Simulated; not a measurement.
**Lattice dynamics of Ca3BiN (Pm-3m)**

Aim: the phonons of Ca3BiN (Pm-3m) at a cell relaxed beforehand at this level.

Calculated with an electronic-structure code; DFT PBEsol, scalar-relativistic, plane waves, PAW; PAW set soft_1.

In doubt: the program warns that the response may not be converged on this k-mesh (step 2), which bears on the force constants and all frequencies.

## (1) Set-up

It takes space group Pm-3m (No. 221, cubic). The conventional cell has a = 4.844 Å, b = 4.844 Å, c = 4.844 Å, α = 90.00°, β = 90.00°, γ = 90.00°. Ca has 2 N at 2.42 Å nearest. Nearest to Bi lie 12 Ca at 3.43 Å. Nearest to N lie 6 Ca at 2.42 Å. Farther neighbours and most contacts between anions are not listed.

Structure file:

```cif
data_structure
_symmetry_space_group_name_H-M 'P 1'
_symmetry_Int_Tables_number 1
_cell_length_a 4.8440
_cell_length_b 4.8440
_cell_length_c 4.8440
_cell_angle_alpha 90.000
_cell_angle_beta 90.000
_cell_angle_gamma 90.000
_cell_volume 113.66
loop_
_atom_site_label
_atom_site_type_symbol
_atom_site_fract_x
_atom_site_fract_y
_atom_site_fract_z
_atom_site_occupancy
Ca1 Ca 0.00000 0.50000 0.50000 1
Ca2 Ca 0.50000 0.00000 0.50000 1
Ca3 Ca 0.50000 0.50000 0.00000 1
Bi4 Bi 0.00000 0.00000 0.00000 1
N5 N 0.50000 0.50000 0.50000 1
```

## (2) Modes at Γ

The cell comes from relaxations at this level that are not shown. The zone centre is the only wavevector solved here; it holds the modes that light can see, as far as symmetry allows. The response to a homogeneous field gives the Born charges and the dielectric tensor.

Input file input.yaml:

```yaml
crystal:
  lattice:
    - [4.8440252183, 0.0, 0.0]
    - [0.0, 4.8440252183, 0.0]
    - [0.0, 0.0, 4.8440252183]
  atoms:
    - { symbol: Ca, position: [0.0, 0.5, 0.5] }
    - { symbol: Ca, position: [0.5, 0.0, 0.5] }
    - { symbol: Ca, position: [0.5, 0.5, 0.0] }
    - { symbol: Bi, position: [0.0, 0.0, 0.0] }
    - { symbol: "N", position: [0.5, 0.5, 0.5] }
kpoints:
  mp_grid: { grid: [16, 16, 16] }
hamiltonian:
  xc: pbesol
  pseudopotentials: { kind: paw, paw: { folder: soft_1 }, xc_functional: pbe }
scf:
  occupations: { method: fixed }
output:
  eigenvalues: true
phonons:
  method: dfpt
  dielectric: true
  rigid_motions: translations
```

On the command line:

```console
> dft run input.yaml --threads 4 --pin off --max-ram 10240MiB --backend cpu --events-out ev --progress --plain --runs-dir out
```

Numbers of over 12 decimals in the logs are rounded to 6 here.

The log of the run:

```text
Engine: dft, aarch64-unknown-linux-gnu
Pseudopotentials: kind: paw
Pseudopotential: Ca, paw, valence charge 10, recommended cutoff 420 eV (normal), soft_1/Ca.paw
Pseudopotential: Bi, paw, valence charge 15, recommended cutoff 420 eV (normal), soft_1/Bi.paw
Pseudopotential: N, paw, valence charge 5, recommended cutoff 420 eV (normal), soft_1/N.paw
Functional definition: PBEsol
  exchange = pbesol_x
  correlation = pbesol_c
Crystal: 5 atoms, lattice volume = 113.663 Å³
Basis set: ecut = 420 eV, 2205 PW (Γ), exchange–correlation on 72×72×72 points (8 copies of the dense FFT grid, shifted against one another)
Bands: 30, of which v1, the nominal top of the filled ones, is band 25 counted from 1 (24 counted from 0)
Symmetry: 48 space group operations
k-points: 1170 of 4096 (irreducible under 2 space group operations, time reversal used)
Non-local potential: Ca, projectors of the file, l = 0: 3, l = 1: 2, l = 2: 2
Non-local potential: Bi, projectors of the file, l = 0: 2, l = 1: 2, l = 2: 2, l = 3: 1
Non-local potential: N, projectors of the file, l = 0: 2, l = 1: 2, l = 2: 1
PAW form: soft (Blöchl's): semilocal exchange-correlation on the pseudo side does not see the compensation charge
PAW frozen core: Ca, regenerated for the run's functional, and the local potential with it (the file was generated under x = pbe(κ = 0.804, μ = 0.219515), c = pbe(β = 0.066725))
PAW frozen core: Bi, regenerated for the run's functional, and the local potential with it (the file was generated under x = pbe(κ = 0.804, μ = 0.219515), c = pbe(β = 0.066725))
PAW frozen core: N, regenerated for the run's functional, and the local potential with it (the file was generated under x = pbe(κ = 0.804, μ = 0.219515), c = pbe(β = 0.066725))
PAW one-centre angular grid: Ca, 110 points (default); XC on 64 Gauss nodes
PAW one-centre angular grid: Bi, 590 points (default); XC on 64 Gauss nodes
PAW one-centre angular grid: N, 110 points (default); XC on 64 Gauss nodes
Initial density: superposition of atomic densities (chi_scale 0.1, normalization cell, long waves kept (reshape's long-wave potential 0.00 eV rms))
Initial wavefunctions: pseudopotential atomic-orbital guess
Functional: x = pbesol(κ = 0.804, μ = 0.123457), c = pbesol(β = 0.046)
SCF iter   1: F=—  HF=-18011.421077 eV  |F-HF|=—  |Δ(HF+E_count)|=         —  Δρ=4.33e-2  dr2=5.01e0  ethr=3.10e-3  ⟨swp⟩=4.9  Hψ=130250  notcnv=0  defer=2373
preconditioner: auto → Resta (q_TF=auto, 2.379 Å⁻¹)  ε∞=6.1  [insulator: Δε(μ)=0.000 eV  Ē_g=6.152 eV  n_scr=26 (ndim 8)  ℏωp=13.9 eV  f_vac=0.000  ε∞_Penn≈6.1]
SCF iter   2: F=—  HF=-18010.019841 eV  |F-HF|=—  |Δ(HF+E_count)|=    1.40e0  Δρ=2.05e-2  dr2=1.08e0  ethr=3.10e-3  ⟨swp⟩=3.6  Hψ=83084  notcnv=0  defer=2695
SCF iter   3: F=—  HF=-18009.713772 eV  |F-HF|=—  |Δ(HF+E_count)|=   3.06e-1  Δρ=7.14e-3  dr2=7.82e-2  ethr=2.16e-3  ⟨swp⟩=3.1  Hψ=55010  notcnv=0  defer=2920
SCF iter   4: F=—  HF=-18009.701500 eV  |F-HF|=—  |Δ(HF+E_count)|=   1.23e-2  Δρ=4.02e-3  dr2=2.63e-2  ethr=1.56e-4  ⟨swp⟩=2.8  Hψ=53707  notcnv=0  defer=3379
SCF iter   5: F=—  HF=-18009.697317 eV  |F-HF|=—  |Δ(HF+E_count)|=   4.18e-3  Δρ=1.69e-3  dr2=4.05e-3  ethr=5.27e-5  ⟨swp⟩=2.3  Hψ=46320  notcnv=0  defer=3444
SCF iter   6: F=—  HF=-18009.696731 eV  |F-HF|=—  |Δ(HF+E_count)|=   5.87e-4  Δρ=3.82e-4  dr2=1.86e-4  ethr=8.10e-6  ⟨swp⟩=2.0  Hψ=45665  notcnv=0  defer=3475
SCF iter   7: F=—  HF=-18009.696715 eV  |F-HF|=—  |Δ(HF+E_count)|=   1.54e-5  Δρ=9.99e-5  dr2=1.65e-5  ethr=3.72e-7  ⟨swp⟩=2.0  Hψ=43301  notcnv=0  defer=2552
SCF iter   8: F=—  HF=-18009.696718 eV  |F-HF|=—  |Δ(HF+E_count)|=   3.28e-6  Δρ=1.46e-5  dr2=2.87e-7  ethr=3.29e-8  ⟨swp⟩=2.0  Hψ=43317  notcnv=0  defer=1777
SCF iter   9: F=—  HF=-18009.696715 eV  |F-HF|=—  |Δ(HF+E_count)|=   3.60e-6  Δρ=2.16e-6  dr2=4.39e-9  ethr=5.74e-10  ⟨swp⟩=2.4  Hψ=49804  notcnv=0  defer=1660
SCF iter  10: F=—  HF=-18009.696715 eV  |F-HF|=—  |Δ(HF+E_count)|=   1.84e-9  Δρ=3.98e-7  dr2=1.44e-10  ethr=8.77e-12  ⟨swp⟩=2.3  Hψ=59888  notcnv=0  defer=1660
SCF iter  11: F=-18009.696715 eV  HF=-18009.696715 eV  |F-HF|=7.28e-12  |Δ(HF+E_count)|=  1.46e-11  Δρ=6.19e-8  dr2=4.03e-12  ethr=1.00e-12  ⟨swp⟩=12.6  Hψ=223339  notcnv=0
SCF 1 converged in 11 iterations: F = -18009.696715 eV  dr2 = 4.03e-12
  greatest PAW one-centre occupation: 0.995 electrons in one spin orbital (limit 2), on the Ca atom at site 0 (counted from 0), in its partial waves of l = 0
DFPT response loops at Γ: preconditioner auto → Resta (q_TF=auto, 2.379 Å⁻¹)  ε∞=13.9 (no band partly filled); β = 1.00, the filter's whole step (`scf.mixing.beta` (0.50) is not read by the response loops at its default; to damp them type it under 1.00, their step now; it binds the ground state too); Broyden in place of MSR1
the response loops of the zone centre start from zero, take more passes and end by a threshold: the memory limit or budget leaves too little room for the subspace of the ground state's own states beside the solves, or none could be made (phonons.method)
── the response to a field inside a basis, on 18×18×18 k-points: an SCF that follows is theirs, and a resumed run solves both again ──
Bands: 26, of which v1, the nominal top of the filled ones, is band 25 counted from 1 (24 counted from 0)
k-points: 165
Initial density: handed on by an earlier stage of this run
Initial wavefunctions: pseudopotential atomic-orbital guess (no wavefunctions were taken with the density)
Eigensolver: Dense (165 Hₖ)
SCF iter   1: F=—  HF=-18009.684127 eV  |F-HF|=—  |Δ(HF+E_count)|=         —  Δρ=8.34e-5  dr2=2.19e-6  ethr=1.00e-1
preconditioner: auto → Resta (q_TF=auto, 2.379 Å⁻¹)  ε∞=2.8  [insulator: Δε(μ)=0.363 eV  Ē_g=17.061 eV  n_scr=26 (ndim 8)  ℏωp=23.1 eV  f_vac=0.000  ε∞_Penn≈2.8]
SCF iter   2: F=—  HF=-18009.684130 eV  |F-HF|=—  |Δ(HF+E_count)|=   2.79e-6  Δρ=4.24e-5  dr2=9.77e-7  ethr=4.38e-9
SCF iter   3: F=—  HF=-18009.684131 eV  |F-HF|=—  |Δ(HF+E_count)|=   1.01e-6  Δρ=2.24e-5  dr2=2.83e-7  ethr=1.95e-9
SCF iter   4: F=-18009.684131 eV  HF=-18009.684131 eV  |F-HF|=1.47e-9  |Δ(HF+E_count)|=   2.00e-7  Δρ=2.16e-6  dr2=3.57e-9  ethr=5.67e-10
SCF 1 converged in 4 iterations: F = -18009.684131 eV  dr2 = 3.57e-9
  greatest PAW one-centre occupation: 0.995 electrons in one spin orbital (limit 2), on the Ca atom at site 1 (counted from 0), in its partial waves of l = 0
DFPT response loops at Γ: preconditioner auto → Resta (q_TF=auto, 2.379 Å⁻¹)  ε∞=12.9 (no band partly filled); β = 1.00, the filter's whole step (`scf.mixing.beta` (0.50) is not read by the response loops at its default; to damp them type it under 1.00, their step now; it binds the ground state too); Broyden in place of MSR1
WARN: field response: ε∞ stands inside a basis, on 18×18×18 points; the force constants stand on the 16×16×16 k-mesh, whose period is 9.65 times the interband length at k = (0.0000, 0.0000, 0.0000), direct gap 0.312 eV, under 14: take them and everything formed from them as unconverged, and compare with a denser kpoints.mp_grid
SCF converged after 11 iterations
Free energy (F): -18009.696715 eV
Harris-Foulkes:  -18009.696715 eV  (|F-HF|=7.28e-12)
Internal energy: -18009.696715 eV  (E = F + TS)
E sigma→0 (E₀):  -18009.696715 eV
Fermi energy:    9.386677 eV
--- Per-component energies (eV) ---
  E_band       = -444.107599
  E_kinetic    = 1150.182074
  E_local      = -3471.443259  (includes V_loc(G=0)·N_el)
  E_nonlocal   = 718.315250
  E_hartree    = 1188.945785
  E_xc         = -590.372100
  E_vxc        = -682.049364  (∫ρ·V_xc dr)
  E_paw        = -13166.063920  (= ΣΔE_a)
  E_vpaw       = -537.004885  (= ΣTr[D̂ρ^β])
  E_aug_tail   = 0.001022  (compensation charges beyond the density's cutoff)
  E_ewald      = -3839.735843
  E_core_change = 0.474277  (= ΣΔE_core)
  E_smearing   = -0.000000  (= −TS)
  E_closure    = 0.000000  (closes the sum)
  Σ components = -18009.696715   (vs F -18009.696715, Δ=0.00e0)
--- Band table (eV; the first three rows and the last of 1170) ---
  k-point 0: bands = [... 21 lower, 7.8499, 9.3867, 9.3867, 9.3867, 9.6985, 9.6985, 10.4407, 10.8435, ... 1 higher]
  k-point 1: bands = [... 21 lower, 7.8504, 9.0745, 9.3099, 9.3099, 9.7272, 9.8758, 10.6901, 10.8573, ... 1 higher]
  k-point 2: bands = [... 21 lower, 7.8527, 8.6454, 9.1285, 9.1285, 9.8119, 10.0657, 10.8979, 11.2163, ... 1 higher]
  k-point 1169: bands = [... 21 lower, 6.5520, 7.2478, 7.2478, 7.2478, 11.3877, 11.3877, 11.3877, 12.7067, ... 1 higher]
--- Phonons (Γ-DFPT): 4 representative perturbations + reference, on 1170 of 4096 k-points (Σ response iterations 29) ---
  k mesh reduced under 2 symmetry operations, with k and −k counted as one. Each operation leaves every solved perturbation unchanged. A smaller set is not considered because the run solves the response to a homogeneous field
  ASR residual: 2.173e-5 → 0.000e0 eV/Å²; symmetrization residual: 1.298e-5 eV/Å²
  ASR residual per site (eV/Å²): 2.17e-5 2.17e-5 2.17e-5 1.96e-5 1.72e-5
  Γ frequencies (cm⁻¹): 0.00 0.00 0.00 103.24 103.24 103.24 152.10 152.10 152.10 243.93 243.93 243.93 300.03 300.03 300.03
  ε∞ (high-frequency dielectric tensor):
       13.228968     0.000000     0.000000
        0.000000    13.228968     0.000000
        0.000000     0.000000    13.228968
  ε⁰ (static dielectric tensor: ions relaxed, cell fixed):
       28.765220    -0.000000    -0.000000
       -0.000000    28.765220    -0.000000
       -0.000000    -0.000000    28.765220
  ε⁰ − ε∞ (ionic part):
       15.536252    -0.000000    -0.000000
       -0.000000    15.536252    -0.000000
       -0.000000    -0.000000    15.536252
  softest optical mode at Γ: 103.24 cm⁻¹; the repairs (sum rule, projections) moved no ω² at Γ by more than (2.03 cm⁻¹)²
  Born effective charges Z* (e; rows j = field, columns β = displacement):
    site 0:
         2.41188    0.00000    0.00000
         0.00000    2.53496    0.00000
        -0.00000    0.00000    2.53496
    site 1:
         2.53496   -0.00000    0.00000
        -0.00000    2.41188    0.00000
        -0.00000    0.00000    2.53496
    site 2:
         2.53496    0.00000    0.00000
        -0.00000    2.53496    0.00000
        -0.00000    0.00000    2.41188
    site 3:
        -3.16586    0.00000    0.00000
        -0.00000   -3.16586    0.00000
         0.00000    0.00000   -3.16586
    site 4:
        -4.31593   -0.00000    0.00000
        -0.00000   -4.31593    0.00000
        -0.00000    0.00000   -4.31593
  Z* charge neutrality: 1.251e-3 e pre-enforcement
  solved inside a basis spanned on kpoints, on 18×18×18 k-points transformed towards the longest dipole: ε∞ is read to err by 6.7e-2, Z* by 4.7e-2 e (field_mesh: kpoints solves on kpoints); Z* is corrected for what the basis lacks
  optical modes at Γ without the LO–TO term, one row a degenerate level:
      ω (cm⁻¹)  modes    IR ((D/Å)²/amu)
        103.24      3            12.8409
        152.10      3             0.0000
        243.93      3             0.7373
        300.03      3           114.0240
  optical modes at Γ + LO–TO along q̂ = [1.0000, 0.0000, 0.0000]:
      ω (cm⁻¹)  modes    IR ((D/Å)²/amu)
        103.24      2             8.5606
        119.12      1             1.4212
        152.10      3             0.0000
        243.93      2             0.4915
        244.20      1             0.0349
        300.03      2            76.0160
        383.00      1            41.0780
  optical modes at Γ + LO–TO along q̂ = [0.0000, 1.0000, 0.0000]:
      ω (cm⁻¹)  modes    IR ((D/Å)²/amu)
        103.24      2             8.5606
        119.12      1             1.4212
        152.10      3             0.0000
        243.93      2             0.4915
        244.20      1             0.0349
        300.03      2            76.0160
        383.00      1            41.0780
  optical modes at Γ + LO–TO along q̂ = [0.0000, 0.0000, 1.0000]:
      ω (cm⁻¹)  modes    IR ((D/Å)²/amu)
        103.24      2             8.5606
        119.12      1             1.4212
        152.10      3             0.0000
        243.93      2             0.4915
        244.20      1             0.0349
        300.03      2            76.0160
        383.00      1            41.0780
```

Elapsed: 17 min, on 4 threads of Arm Neoverse V2, shared host; peak memory 7.1 GiB; 67 min of CPU time.

Numbers from this step:

```
gap on the k-mesh                                       : 0.3119 eV
volume per atom                                         : 22.73 Å³
sum-rule residual before enforcement                    : 2.17e-5 eV/Å²
miss of the charge sum rule                             : 0.001251 e
estimated error of the dielectric tensor                : 0.06714
estimated error of the Born charges                     : 0.04688 e
point group                                             : m-3m
highest optical mode at the zone centre (no LO-TO term) : 300.0 cm⁻¹
lowest optical zone-centre mode                         : 103.2 cm⁻¹
mean high-frequency dielectric constant                 : 13.23
largest Born charge (third of the trace)                : -4.316 e
mean static dielectric constant                         : 28.77
top of the zone-centre spectrum with the field          : 383 cm⁻¹
```

Without the LO-TO term. Patterns of degenerate modes are one choice out of their space. Modes at Γ, with each element's share of the kinetic energy:

```tsv
mode	frequency (cm⁻¹)	symmetry	Ca %	Bi %	N %
1	0.0	acoustic	35	61	4
2	0.0	acoustic	35	61	4
3	0.0	acoustic	35	61	4
4	103.2	T1u	57	39	4
5	103.2	T1u	57	39	4
6	103.2	T1u	57	39	4
7	152.1	T2u	100	0	0
8	152.1	T2u	100	0	0
9	152.1	T2u	100	0	0
10	243.9	T1u	100	0	0
11	243.9	T1u	100	0	0
12	243.9	T1u	100	0	0
13	300.0	T1u	8	0	92
14	300.0	T1u	8	0	92
15	300.0	T1u	8	0	92
```

Displacements in mode 4 (103.2 cm⁻¹), the largest set to 1:
```
Ca1  0.00 -0.89 -0.45
Ca2  0.00 -1.00 -0.45
Ca3  0.00 -0.89 -0.51
Bi4  0.00  0.58  0.29
N5   0.00 -0.69 -0.35
```

Displacements in mode 13 (300.0 cm⁻¹), the largest set to 1:
```
Ca1  0.00  0.00 -0.08
Ca2  0.00  0.00 -0.08
Ca3  0.00  0.00 -0.12
Bi4  0.00  0.00 -0.01
N5   0.00 -0.01  1.00
```

Optical modes at the zone centre, without and with the macroscopic field of the longitudinal modes; each column is sorted by frequency, so a row need not hold one and the same mode. Modes with and without the field, by row:

```tsv
rank among optical modes	no field (cm⁻¹)	q along (1, 0, 0) (cm⁻¹)
1	103.2	103.2
2	103.2	103.2
3	103.2	119.1
4	152.1	152.1
5	152.1	152.1
6	152.1	152.1
7	243.9	243.9
8	243.9	243.9
9	243.9	244.2
10	300	300
11	300	300
12	300	383
```

Born charge (rows field, columns displacement) (e), principal values of the symmetric part by kind of site:

```tsv
atom	atoms with these values	low	middle	high	mean
Ca1	3	2.41	2.54	2.54	2.49
Bi4	1	-3.17	-3.17	-3.17	-3.17
N5	1	-4.32	-4.32	-4.32	-4.32
```

In full for Ca1:

```
2.41 0.00 0.00
0.00 2.54 0.00
0.00 0.00 2.54
```

High-frequency dielectric tensor:

```
13.23  0.00  0.00
 0.00 13.23  0.00
 0.00  0.00 13.23
```

Static dielectric tensor (ions relaxed, fixed cell):

```
28.77  0.00  0.00
 0.00 28.77  0.00
 0.00  0.00 28.77
```

Transverse modes. Infrared lines, with heights relative to the strongest:

```tsv
position (cm⁻¹)	label	relative intensity
103	T1u	11
152	T2u	0.0
244	T1u	0.6
300	T1u	100
```

Before it was imposed, the acoustic sum rule was missed by 2.2e-5 eV/Å² and the charge sum rule by 0.0013 e. Small misses are needed for a sound result but don't prove that mesh and cutoff are converged. The lowest optical mode is real, 103 cm⁻¹.

The log warns of the k mesh: “the force constants stand on the 16×16×16 k-mesh, whose period is 9.65 times the interband length at k = (0.0000, 0.0000, 0.0000), direct gap 0.312 eV, under 14: take them and everything formed from them as unconverged”.

## (3) Isotope substitution, element Ca, natural mass 40.078 amu

An isotope changes the mass and not the force constants, so no new electronic calculation is needed; the shifts show which modes move this element.

The same force constants with the mass of Ca changed from 40.078 to 47.953 u (phonopy, no LO-TO term). Both lists are sorted by frequency; levels can cross, so a row need not hold one and the same mode. Modes under 3 cm⁻¹ are left out. Isotope shifts, by row:

```tsv
q	rank	natural mass (cm⁻¹)	changed mass (cm⁻¹)
0 0 0	4	103.2	98.18
0 0 0	5	103.2	98.18
0 0 0	6	103.2	98.18
0 0 0	7	152.1	139.1
0 0 0	8	152.1	139.1
0 0 0	9	152.1	139.1
0 0 0	10	243.9	223
0 0 0	11	243.9	223
0 0 0	12	243.9	223
0 0 0	13	300	298.1
0 0 0	14	300	298.1
0 0 0	15	300	298.1
```

A mode of this element alone would shift by -8.58 %. The highest zone-centre frequency without the field goes from 300.0 to 298.1 cm⁻¹ (-0.6 %). The product of the frequency ratios over all optical modes at Γ is 0.493; the product rule, (m/m′)^(3k/2) (M′/M)^(3/2) with k = 3 such atoms and M the mass of the cell, gives 0.493.

## (4) Another isotope, element N, natural mass 14.007 amu

The same for N, from 14.01 to 15.00 u.

A mode of this element alone would shift by -3.37 %. The highest zone-centre frequency without the field goes from 300.0 to 290.8 cm⁻¹ (-3.1 %). The product of the frequency ratios over all optical modes at Γ is 0.906; the product rule, (m/m′)^(3k/2) (M′/M)^(3/2) with k = 1 such atoms and M the mass of the cell, gives 0.906.

## (5) Summary of results

- space group (within 0.01 Å): Pm-3m
- volume per atom: 22.7 Å³
- gap on the k-mesh: 0.312 eV
- highest optical mode at the zone centre (no LO-TO term): 300 cm⁻¹
- top of the zone-centre spectrum with the field: 383 cm⁻¹
- lowest optical zone-centre mode: 103 cm⁻¹
- mean high-frequency dielectric constant: 13.2
- mean static dielectric constant: 28.8
- largest Born charge (third of the trace): -4.32 e
- imaginary modes at Γ (the only wavevector solved): none

What this shows: The structure is stable against zone-centre distortions, since no mode there is imaginary; other wavevectors were not solved, so zone-boundary instabilities are untested. Without the field, the optical modes at Γ span 103 to 300 cm⁻¹. No dispersion was computed. The highest mode in this list at Γ, 300.0 cm⁻¹, is mostly motion of N (92 % of the kinetic energy). With the macroscopic field of the longitudinal modes the top of the zone-centre spectrum lies at 383 cm⁻¹, against 300 cm⁻¹ without it. Lattice motion raises the mean dielectric constant from 13.23 to 28.77. The strongest infrared line is at 300 cm⁻¹. With the field response the log warns that the k mesh is coarse for the force constants too, so the frequencies may not be converged. Spin-orbit coupling is left out, which can matter for the heavy elements here. The PAW files were made for PBE and serve the other functionals too. These are harmonic frequencies at zero temperature: anharmonic shifts, linewidths and thermal expansion are left out.

[Logs are printed without paths, hosts, clocks, repeated set-up lines and the standing remarks that a program may print on its own settings, such as how far it seeks lower states.]

[Hosts, paths, dates, database ids (printed as entryN), source tags and the programs' standing remarks are cut or masked in the printed files.]
